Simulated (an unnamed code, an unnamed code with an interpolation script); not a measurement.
# Settings in Wannier-interpolated G0W0: Bi2Te2Pb2S3 (P-3m1)

How do the Wannier model and the GW settings move the interpolated bands of Bi2Te2Pb2S3 (P-3m1)?

Main program and level: unnamed code; maximally localised Wannier functions, LDA, plane waves, PAW; PAW set soft_1.

## Step 1: Set-up

The structure is trigonal, space group P-3m1 (No. 164). Conventional cell: a = 4.258 Å, b = 4.258 Å, c = 16.943 Å, α = 90.00°, β = 90.00°, γ = 120.00°. Nearest to Bi lie 3 S at 3.02 Å and 3 Te at 3.04 Å. Nearest to Te lie 3 Bi at 3.04 Å. Nearest to Pb lie 6 S at 2.99 to 3.00 Å. S has 3 Pb at 2.99 Å and 3 Bi at 3.02 Å nearest. S has 6 Pb at 3.00 Å nearest. Farther neighbours and most contacts between anions are not listed.

The cell and positions come from the Crystallography Open Database and are kept as given unless a step says otherwise. Spin-orbit coupling is left out unless a step names it.

## Step 2: Wannier model on 12×12×4

Localised functions give a small Hamiltonian that interpolates between mesh points at no cost.

input.yaml

```yaml
crystal:
  lattice:
    - [4.25788, 0.0, 0.0]
    - [-2.12894, 3.6874322463, 0.0]
    - [0.0, 0.0, 16.9431]
  atoms:
    - { symbol: Bi, position: [0.0, 0.0, 0.19477] }
    - { symbol: Bi, position: [0.0, 0.0, 0.80523] }
    - { symbol: Te, position: [0.3333333333, 0.6666666667, 0.9106] }
    - { symbol: Te, position: [0.6666666667, 0.3333333333, 0.0894] }
    - { symbol: Pb, position: [0.3333333333, 0.6666666667, 0.60123] }
    - { symbol: Pb, position: [0.6666666667, 0.3333333333, 0.39877] }
    - { symbol: S, position: [0.3333333333, 0.6666666667, 0.29817] }
    - { symbol: S, position: [0.6666666667, 0.3333333333, 0.70183] }
    - { symbol: S, position: [0.0, 0.0, 0.5] }
kpoints:
  mp_grid: { grid: [6, 6, 2] }
hamiltonian:
  xc: lda
  pseudopotentials: { kind: paw, paw: { folder: soft_1 }, xc_functional: pbe }
scf:
  occupations: { method: fixed }
  n_extra_bands: 141
output:
  wannier:
    kmesh: [12, 12, 4]
    projections:
      - { species: Bi, l: p, shell: 6 }
      - { species: Pb, l: p, shell: 6 }
      - { species: S, l: p, shell: 3 }
      - { species: Te, l: p, shell: 5 }
    minimise: true
    write_hr: true
    seedname: w
    conv_tol: 1.0e-06
    max_iter: 20000
    stability_check: false
    disentanglement:
      window: [2.81, 14.29]
      frozen_window: [2.81, 11.29]
      conv_tol: 1.0e-08
```

Command:

```console
$ dft run input.yaml --threads 2 --pin off --max-ram 92160MiB --backend cuda --events-out ev --progress --plain --runs-dir out --devices 1 --max-vram 13GiB
```

Numbers of over 12 decimals in the logs are rounded to 6 here.

Output:

```text
scf.n_extra_bands = 141 over 54 filled bands (N_el = 108.0): the run solves 195 bands
GPUs: using 1 of 1 available (devices: 1).
Engine: dft, x86_64-unknown-linux-gnu
Pseudopotentials: kind: paw
Pseudopotential: Bi, paw, valence charge 15, recommended cutoff 420 eV (normal), soft_1/Bi.paw
Pseudopotential: Te, paw, valence charge 16, recommended cutoff 420 eV (normal), soft_1/Te.paw
Pseudopotential: Pb, paw, valence charge 14, recommended cutoff 420 eV (normal), soft_1/Pb.paw
Pseudopotential: S, paw, valence charge 6, recommended cutoff 420 eV (normal), soft_1/S.paw
Functional definition: SPW92
  exchange = slater_x
  correlation = pw_c
device memory: the entry about to start is reckoned to put 4.4 GiB on a device that reports 22.1 GiB free (of which the cap on the GPU budget leaves the run 13.0 GiB)
GPU FFT provider: cuFFT
GPU libraries: cuBLAS 13.8.2, cuFFT 12.4.0, cuSOLVER 12.3.4
Crystal: 9 atoms, lattice volume = 266.018 Å³
Basis set: ecut = 420 eV, 5175 PW (Γ)
Bands: 195, of which v1, the nominal top of the filled ones, is band 54 counted from 1 (53 counted from 0)
Symmetry: 12 space group operations
Space group: P-3m1 (ITA 164), of the structure as read, at distance tolerance 6.4e-5 Å
k-points: 14 of 72
Non-local potential: Bi, projectors of the file, l = 0: 2, l = 1: 2, l = 2: 2, l = 3: 1
Non-local potential: Te, projectors of the file, l = 0: 2, l = 1: 2, l = 2: 2, l = 3: 1
Non-local potential: Pb, projectors of the file, l = 0: 2, l = 1: 2, l = 2: 2, l = 3: 1
Non-local potential: S, projectors of the file, l = 0: 2, l = 1: 2, l = 2: 1
PAW form: soft (Blöchl's): semilocal exchange-correlation on the pseudo side does not see the compensation charge
PAW frozen core: Bi, regenerated for the run's functional, and the local potential with it (the file was generated under x = pbe(κ = 0.804, μ = 0.219515), c = pbe(β = 0.066725))
PAW frozen core: Te, regenerated for the run's functional, and the local potential with it (the file was generated under x = pbe(κ = 0.804, μ = 0.219515), c = pbe(β = 0.066725))
PAW frozen core: Pb, regenerated for the run's functional, and the local potential with it (the file was generated under x = pbe(κ = 0.804, μ = 0.219515), c = pbe(β = 0.066725))
PAW frozen core: S, regenerated for the run's functional, and the local potential with it (the file was generated under x = pbe(κ = 0.804, μ = 0.219515), c = pbe(β = 0.066725))
PAW one-centre angular grid: Bi, 590 points (default); XC on 64 Gauss nodes
PAW one-centre angular grid: Te, 590 points (default); XC on 64 Gauss nodes
PAW one-centre angular grid: Pb, 590 points (default); XC on 64 Gauss nodes
PAW one-centre angular grid: S, 110 points (default); XC on 64 Gauss nodes
[...]
E_ewald      = -9023.170577
  E_core_change = 1.651987  (= ΣΔE_core)
  E_smearing   = -0.000000  (= −TS)
  E_closure    = 0.000000  (closes the sum)
  Σ components = -63650.485048   (vs F -63650.485048, Δ=0.00e0)
--- Band table (eV; the first three rows and the last of 14) ---
  k-point 0: bands = [... 50 lower, 7.1525, 7.2269, 7.2269, 8.0180, 8.2947, 9.2571, 9.4426, 9.4426, ... 137 higher]
  k-point 1: bands = [... 50 lower, 7.2126, 7.2126, 7.4258, 7.6643, 8.7175, 8.9622, 9.5859, 9.5859, ... 137 higher]
  k-point 2: bands = [... 50 lower, 7.0347, 7.1168, 7.1464, 7.6905, 9.0724, 9.4874, 9.8543, 10.0608, ... 137 higher]
  k-point 13: bands = [... 50 lower, 6.7514, 6.7755, 6.8886, 6.8886, 9.9338, 9.9338, 10.3039, 10.6588, ... 137 higher]
Wannier search: line search 1 of at most 20000: gauge-dependent spread (as the search counts it) 2.4793220 Å², largest recent change 1.4e-1 Å² against conv_tol 1.0e-6 Å², 0 stops escaped
Wannier search: line search 100 of at most 20000: gauge-dependent spread (as the search counts it) 2.0751662 Å², largest recent change 1.0e-5 Å² against conv_tol 1.0e-6 Å², 0 stops escaped
Wannier search: line search 200 of at most 20000: gauge-dependent spread (as the search counts it) 2.0742505 Å², largest recent change 8.9e-6 Å² against conv_tol 1.0e-6 Å², 0 stops escaped
Wannier search: line search 300 of at most 20000: gauge-dependent spread (as the search counts it) 2.0731979 Å², largest recent change 1.4e-5 Å² against conv_tol 1.0e-6 Å², 0 stops escaped
Wannier search: line search 400 of at most 20000: gauge-dependent spread (as the search counts it) 2.0720050 Å², largest recent change 1.5e-5 Å² against conv_tol 1.0e-6 Å², 0 stops escaped
Wannier search: line search 500 of at most 20000: gauge-dependent spread (as the search counts it) 2.0706760 Å², largest recent change 1.3e-5 Å² against conv_tol 1.0e-6 Å², 0 stops escaped
Wannier search: line search 600 of at most 20000: gauge-dependent spread (as the search counts it) 2.0691773 Å², largest recent change 1.9e-5 Å² against conv_tol 1.0e-6 Å², 0 stops escaped
Wannier search: line search 700 of at most 20000: gauge-dependent spread (as the search counts it) 2.0675199 Å², largest recent change 2.1e-5 Å² against conv_tol 1.0e-6 Å², 0 stops escaped
[...]
Wannier search: line search 3600 of at most 20000: gauge-dependent spread (as the search counts it) 2.0273238 Å², largest recent change 2.3e-6 Å² against conv_tol 1.0e-6 Å², 0 stops escaped
Wannier search: line search 3700 of at most 20000: gauge-dependent spread (as the search counts it) 2.0271520 Å², largest recent change 1.9e-6 Å² against conv_tol 1.0e-6 Å², 0 stops escaped
Wannier search: line search 3800 of at most 20000: gauge-dependent spread (as the search counts it) 2.0270078 Å², largest recent change 1.2e-6 Å² against conv_tol 1.0e-6 Å², 0 stops escaped
Wannier search: line search 3900 of at most 20000: gauge-dependent spread (as the search counts it) 2.0268840 Å², largest recent change 1.4e-6 Å² against conv_tol 1.0e-6 Å², 0 stops escaped
WARN: <dir> 1708 periodic images of 1632 elements of H(R) lie 4.88e-4 to 1.95e-3 Å beyond their element's nearest image, near the 9.77e-4 Å window within which an element is shared among its images; whether they share it moves the interpolated H(k) by 1.2e-3 eV (Frobenius norm, root mean square over the Brillouin zone); at the model's own mesh points H(k) does not change
[key lines of the parts left out:]
SCF converged after 11 iterations
Free energy (F): -63650.485048 eV
Fermi energy:    8.018038 eV
```

Wall time 3.2 min (1 × NVIDIA H100 80GB HBM3 (shared by 6 runs) with 2 threads of AMD EPYC 7R13 (Zen 3), shared host); peak memory 3.8 GiB.

Reading the cycles: dr2 is the Hartree energy of the density residual (eV), the measure of convergence; HF is the Harris–Foulkes estimate of the energy, which meets the free energy F at convergence.

This step gave:

* gauge-invariant spread: 83.17 Å²
* diagonal spread: 0.1130 Å²
* off-diagonal spread: 1.914 Å²
* total spread: 85.20 Å²
* least projectability: 0.4523
* localisation steps: 3908
* disentanglement steps: 87
* r.m.s. interpolation error: 4.03e-4 eV
* r.m.s. error near the gap: 5.09e-4 eV

Near the gap the model misses directly solved bands by 0.5 meV r.m.s. and by 5 meV at most in the window tested. This tests the starting bands, not the corrections carried with them.

## Step 3: Wannier model on 6×6×2

Changes to input.yaml since step 2:

```diff
@@ -25,3 +25,3 @@
   wannier:
-    kmesh: [12, 12, 4]
+    kmesh: [6, 6, 2]
     projections:
```

Output:

```text
[...]
GPUs: using 1 of 1 available (devices: 1).
[...]
GPU FFT provider: cuFFT
GPU libraries: cuBLAS 13.8.2, cuFFT 12.4.0, cuSOLVER 12.3.4
Crystal: 9 atoms, lattice volume = 266.018 Å³
Basis set: ecut = 420 eV, 5175 PW (Γ)
Bands: 195, of which v1, the nominal top of the filled ones, is band 54 counted from 1 (53 counted from 0)
Symmetry: 12 space group operations
[...]
k-points: 14 of 72
[...]
GPU buffer pool allocated for 108000 grid points (all kernels)
[...]
SCF iter   1: F=—  HF=-63651.555020 eV  |F-HF|=—  |Δ(HF+E_count)|=         —  Δρ=2.29e-2  dr2=5.17e0  ethr=3.10e-3  ⟨swp⟩=5.0  Hψ=9347  notcnv=0  defer=1941
[...]
SCF iter  11: F=-63650.485048 eV  HF=-63650.485048 eV  |F-HF|=4.82e-9  |Δ(HF+E_count)|=   4.15e-8  Δρ=1.96e-6  dr2=1.35e-8  ethr=9.26e-11  ⟨swp⟩=18.2  Hψ=30836  notcnv=0
SCF 1 converged in 11 iterations: F = -63650.485048 eV  dr2 = 1.35e-8
[...]
NSCF: frozen V_eff on 14 k-points
[...]
SCF converged after 11 iterations
Free energy (F): -63650.485048 eV
[...]
Internal energy: -63650.485048 eV  (E = F + TS)
E sigma→0 (E₀):  -63650.485048 eV
Fermi energy:    8.018038 eV
[...]
--- Band table (eV; the first three rows and the last of 14) ---
  k-point 0: bands = [... 50 lower, 7.1525, 7.2269, 7.2269, 8.0180, 8.2947, 9.2571, 9.4426, 9.4426, ... 137 higher]
  k-point 1: bands = [... 50 lower, 7.2126, 7.2126, 7.4258, 7.6643, 8.7175, 8.9622, 9.5859, 9.5859, ... 137 higher]
  k-point 2: bands = [... 50 lower, 7.0347, 7.1168, 7.1464, 7.6905, 9.0724, 9.4874, 9.8543, 10.0608, ... 137 higher]
  k-point 13: bands = [... 50 lower, 6.7514, 6.7755, 6.8886, 6.8886, 9.9338, 9.9338, 10.3039, 10.6588, ... 137 higher]
[...]
```

Elapsed: 26 s, on 1 × NVIDIA H100 80GB HBM3 (shared by 6 runs) with 2 threads; peak memory 1.3 GiB; 35 s of CPU time.

Numbers from this step:

| Quantity | Value |
| --- | --- |
| gauge-invariant spread | 77.53 Å² |
| diagonal spread | 0.1080 Å² |
| off-diagonal spread | 2.642 Å² |
| total spread | 80.28 Å² |
| least projectability | 0.4559 |
| localisation steps | 1302 |
| disentanglement steps | 27 |
| r.m.s. interpolation error | 0.005008 eV |
| r.m.s. error near the gap | 0.006182 eV |

Near the gap the model misses directly solved bands by 6.2 meV r.m.s. and by 57 meV at most in the window tested. This tests the starting bands, not the corrections carried with them.

Frozen up to 3.28 eV; above it the model need not follow the bands. Electronic bands along the path, in eV, zero at the valence-band top; v1 is the highest filled band, c1 the lowest empty one:

| point | v4 | v3 | v2 | v1 | c1 | c2 | c3 | c4 |
| --- | --- | --- | --- | --- | --- | --- | --- | --- |
| Γ | -0.87 | -0.79 | -0.79 | 0.00 | 0.28 | 1.24 | 1.42 | 1.42 |
| halfway | -1.34 | -1.04 | -0.72 | -0.38 | 1.02 | 1.60 | 1.94 | 2.23 |
| M | -1.44 | -1.40 | -1.17 | -0.63 | 1.05 | 1.62 | 1.80 | 2.20 |
| halfway | -1.37 | -1.33 | -0.98 | -0.59 | 1.19 | 1.86 | 2.11 | 2.38 |
| K | -1.80 | -0.78 | -0.76 | -0.76 | 1.60 | 1.60 | 1.94 | 3.18 |
| halfway | -1.22 | -1.06 | -0.61 | -0.54 | 1.40 | 1.56 | 1.94 | 2.33 |
| Γ | -0.87 | -0.79 | -0.79 | 0.00 | 0.28 | 1.24 | 1.42 | 1.42 |
| halfway | -0.80 | -0.80 | -0.74 | -0.18 | 0.48 | 1.13 | 1.47 | 1.47 |
| A | -0.81 | -0.81 | -0.59 | -0.35 | 0.70 | 0.94 | 1.57 | 1.57 |
| halfway | -1.25 | -1.05 | -0.93 | -0.56 | 1.25 | 1.57 | 2.10 | 2.23 |
| L | -1.69 | -1.45 | -1.18 | -0.46 | 0.76 | 1.85 | 1.96 | 2.25 |
| halfway | -1.79 | -1.28 | -0.74 | -0.70 | 1.52 | 1.68 | 2.06 | 2.34 |
| H | -1.27 | -1.24 | -1.13 | -1.13 | 1.92 | 1.92 | 2.29 | 2.64 |
| halfway | -1.07 | -0.98 | -0.90 | -0.70 | 1.76 | 1.77 | 1.84 | 1.89 |
| A | -0.81 | -0.81 | -0.59 | -0.35 | 0.70 | 0.94 | 1.57 | 1.57 |
| jump to L | -1.69 | -1.45 | -1.18 | -0.46 | 0.76 | 1.85 | 1.96 | 2.25 |
| halfway | -1.61 | -1.25 | -1.17 | -0.58 | 0.93 | 1.65 | 1.95 | 2.12 |
| M | -1.44 | -1.40 | -1.17 | -0.63 | 1.05 | 1.62 | 1.80 | 2.20 |
| jump to H | -1.27 | -1.24 | -1.13 | -1.13 | 1.92 | 1.92 | 2.29 | 2.64 |
| halfway | -1.62 | -0.92 | -0.91 | -0.91 | 1.74 | 1.74 | 2.07 | 2.92 |
| K | -1.80 | -0.78 | -0.76 | -0.76 | 1.60 | 1.60 | 1.94 | 3.18 |

The same for Kohn-Sham, solved directly:

| point | v4 | v3 | v2 | v1 | c1 | c2 | c3 | c4 |
| --- | --- | --- | --- | --- | --- | --- | --- | --- |
| Γ | -0.87 | -0.79 | -0.79 | 0.00 | 0.28 | 1.24 | 1.42 | 1.42 |
| M | -1.44 | -1.40 | -1.17 | -0.63 | 1.05 | 1.62 | 1.80 | 2.20 |
| K | -1.80 | -0.78 | -0.76 | -0.76 | 1.60 | 1.60 | 1.94 | 3.18 |
| Γ | -0.87 | -0.79 | -0.79 | 0.00 | 0.28 | 1.24 | 1.42 | 1.42 |
| A | -0.81 | -0.81 | -0.59 | -0.35 | 0.70 | 0.94 | 1.57 | 1.57 |
| L | -1.69 | -1.45 | -1.18 | -0.46 | 0.76 | 1.85 | 1.96 | 2.25 |
| H | -1.27 | -1.24 | -1.13 | -1.13 | 1.92 | 1.92 | 2.29 | 2.64 |
| A | -0.81 | -0.81 | -0.59 | -0.35 | 0.70 | 0.94 | 1.57 | 1.57 |
| L | -1.69 | -1.45 | -1.18 | -0.46 | 0.76 | 1.85 | 1.96 | 2.25 |
| M | -1.44 | -1.40 | -1.17 | -0.63 | 1.05 | 1.62 | 1.80 | 2.20 |
| H | -1.27 | -1.24 | -1.13 | -1.13 | 1.92 | 1.92 | 2.29 | 2.64 |
| K | -1.80 | -0.78 | -0.76 | -0.76 | 1.60 | 1.60 | 1.94 | 3.18 |

## Step 4: A faulty Wannier input

Changes to input.yaml since step 3:

```diff
@@ -38,4 +38,4 @@
     disentanglement:
-      window: [2.81, 14.29]
-      frozen_window: [2.81, 11.29]
+      window: [-5.21, 6.28]
+      frozen_window: [-5.21, 3.28]
       conv_tol: 1.0e-08
```

Output:

```text
scf.n_extra_bands = 141 over 54 filled bands (N_el = 108.0): the run solves 195 bands
GPUs: using 1 of 1 available (devices: 1).
Engine: dft, x86_64-unknown-linux-gnu
Pseudopotentials: kind: paw
Pseudopotential: Bi, paw, valence charge 15, recommended cutoff 420 eV (normal), soft_1/Bi.paw
Pseudopotential: Te, paw, valence charge 16, recommended cutoff 420 eV (normal), soft_1/Te.paw
Pseudopotential: Pb, paw, valence charge 14, recommended cutoff 420 eV (normal), soft_1/Pb.paw
Pseudopotential: S, paw, valence charge 6, recommended cutoff 420 eV (normal), soft_1/S.paw
Functional definition: SPW92
  exchange = slater_x
  correlation = pw_c
device memory: the entry about to start is reckoned to put 4.4 GiB on a device that reports 64.5 GiB free (of which the cap on the GPU budget leaves the run 13.0 GiB)
GPU FFT provider: cuFFT
GPU libraries: cuBLAS 13.8.2, cuFFT 12.4.0, cuSOLVER 12.3.4
Crystal: 9 atoms, lattice volume = 266.018 Å³
Basis set: ecut = 420 eV, 5175 PW (Γ)
Bands: 195, of which v1, the nominal top of the filled ones, is band 54 counted from 1 (53 counted from 0)
Symmetry: 12 space group operations
Space group: P-3m1 (ITA 164), of the structure as read, at distance tolerance 6.4e-5 Å
k-points: 14 of 72
Non-local potential: Bi, projectors of the file, l = 0: 2, l = 1: 2, l = 2: 2, l = 3: 1
Non-local potential: Te, projectors of the file, l = 0: 2, l = 1: 2, l = 2: 2, l = 3: 1
Non-local potential: Pb, projectors of the file, l = 0: 2, l = 1: 2, l = 2: 2, l = 3: 1
Non-local potential: S, projectors of the file, l = 0: 2, l = 1: 2, l = 2: 1
[...]
NSCF: frozen V_eff on 14 k-points
[...]
device memory: the entry about to start is reckoned to put 3.3 GiB on a device that reports 62.5 GiB free (of which the cap on the GPU budget leaves the run 13.0 GiB)
NSCF: frozen V_eff on 17 k-points
the Wannier pass solved 17 of the 72 points of its mesh, and has the states at the others by symmetry: states obtained by the crystal's operations at points that were solved too leave a residual of 5.41e-13 eV (read by the count's bands and the next), within 6.67e-6 eV
SCF converged after 11 iterations
Free energy (F): -63650.485048 eV
Harris-Foulkes:  -63650.485048 eV  (|F-HF|=4.82e-9)
Internal energy: -63650.485048 eV  (E = F + TS)
E sigma→0 (E₀):  -63650.485048 eV
Fermi energy:    8.018038 eV
--- Per-component energies (eV) ---
  E_band       = -909.651949
  E_kinetic    = 1748.955530
  E_local      = -9014.053020  (includes V_loc(G=0)·N_el)
  E_nonlocal   = 1693.846781
  E_hartree    = 3803.968225
  E_xc         = -1219.740208
  E_vxc        = -995.215161  (∫ρ·V_xc dr)
  E_paw        = -51641.944321  (= ΣΔE_a)
  E_vpaw       = -1951.118601  (= ΣTr[D̂ρ^β])
  E_aug_tail   = 0.000555  (compensation charges beyond the density's cutoff)
  E_ewald      = -9023.170577
  E_core_change = 1.651987  (= ΣΔE_core)
  E_smearing   = -0.000000  (= −TS)
  E_closure    = 0.000000  (closes the sum)
  Σ components = -63650.485048   (vs F -63650.485048, Δ=0.00e0)
--- Band table (eV; the first three rows and the last of 14) ---
  k-point 0: bands = [... 50 lower, 7.1525, 7.2269, 7.2269, 8.0180, 8.2947, 9.2571, 9.4426, 9.4426, ... 137 higher]
  k-point 1: bands = [... 50 lower, 7.2126, 7.2126, 7.4258, 7.6643, 8.7175, 8.9622, 9.5859, 9.5859, ... 137 higher]
  k-point 2: bands = [... 50 lower, 7.0347, 7.1168, 7.1464, 7.6905, 9.0724, 9.4874, 9.8543, 10.0608, ... 137 higher]
  k-point 13: bands = [... 50 lower, 6.7514, 6.7755, 6.8886, 6.8886, 9.9338, 9.9338, 10.3039, 10.6588, ... 137 higher]
```

Elapsed: 15 s, on 1 × NVIDIA H100 80GB HBM3 (shared by 6 runs) with 2 threads; peak memory 1.3 GiB.

The self-consistent loop converged; the step after it was not made. The program's words: output.wannier: at mesh point 0 (counted from 0) output.wannier.disentanglement.window holds 13 states for 27 functions, beside 0 of inner shells that are left out. Raise the window's top, and output.wannier.disentanglement.top_band where it is typed. No Wannier file is written

The fault put into this input: windows typed from the Fermi level.

## Step 5: G0W0: 6×6×2 mesh, 1109 empty bands, screening to 150 eV, PAW set soft_1 files

G0W0 replaces the xc potential by the self-energy, built once from these orbitals. Only a window of levels is corrected, while the sums run over the empty bands that the input names.

This step: G0W0 on LDA, plane waves, PAW; PAW set soft_1.

input.yaml, the sections that differ from step 4:

```yaml
scf:
  occupations: { method: fixed }
gw:
  n_empty_bands: 1109
  ecut_chi: 150.0
  qp_bands: [v15, c9]
  screening: { model: contour_deformation }
# crystal, kpoints, hamiltonian: as in step 4
# output: removed
```

Output:

```text
GPUs: using 1 of 1 available (devices: 1).
[...]
GPU FFT provider: cuFFT
GPU libraries: cuBLAS 13.8.2, cuFFT 12.4.0, cuSOLVER 12.3.4
Crystal: 9 atoms, lattice volume = 266.018 Å³
Basis set: ecut = 420 eV, 5175 PW (Γ)
Bands: 65, of which v1, the nominal top of the filled ones, is band 54 counted from 1 (53 counted from 0)
Symmetry: 12 space group operations
[...]
k-points: 14 of 72
[...]
13    59     10.7136    -9.6608    -3.9601   -13.9367  0.7357    10.9926    11.0295  root
    13    60     10.7136    -9.6608    -3.9601   -13.9367  0.7357    10.9926    11.0295  root
    13    61     11.7655   -10.1930    -4.5342   -14.9334  0.6971    11.9779    11.9717  root ?
    13    62     12.0236    -9.7545    -4.6555   -14.6334  0.7032    12.2574    12.2470  root ?
    13    63     12.0236    -9.7545    -4.6555   -14.6334  0.7032    12.2574    12.2470  root ?
[key lines of the parts left out:]
SCF converged after 10 iterations
Free energy (F): -63650.485048 eV
Fermi energy:    8.018044 eV
```

Wall time 13 min (1 × NVIDIA H100 80GB HBM3 (shared by 6 runs) with 2 threads); peak memory 3.9 GiB.

The G0W0 gap on the mesh is 0.642 eV.

(Part 1 of 2 ends here.)

[Paths, hosts, dates, memory and timing lines, banners, echoed tables and standing remarks are left out of the program output.]

[Logs are printed without paths, hosts, clocks, repeated set-up lines and the standing remarks that a program may print on its own settings, such as how far it seeks lower states.]

[Runs of the session that timed out or met a known fault of the program may be left out.]

[Hosts, paths, dates, database ids (printed as entryN), source tags and the programs' standing remarks are cut or masked in the printed files.]
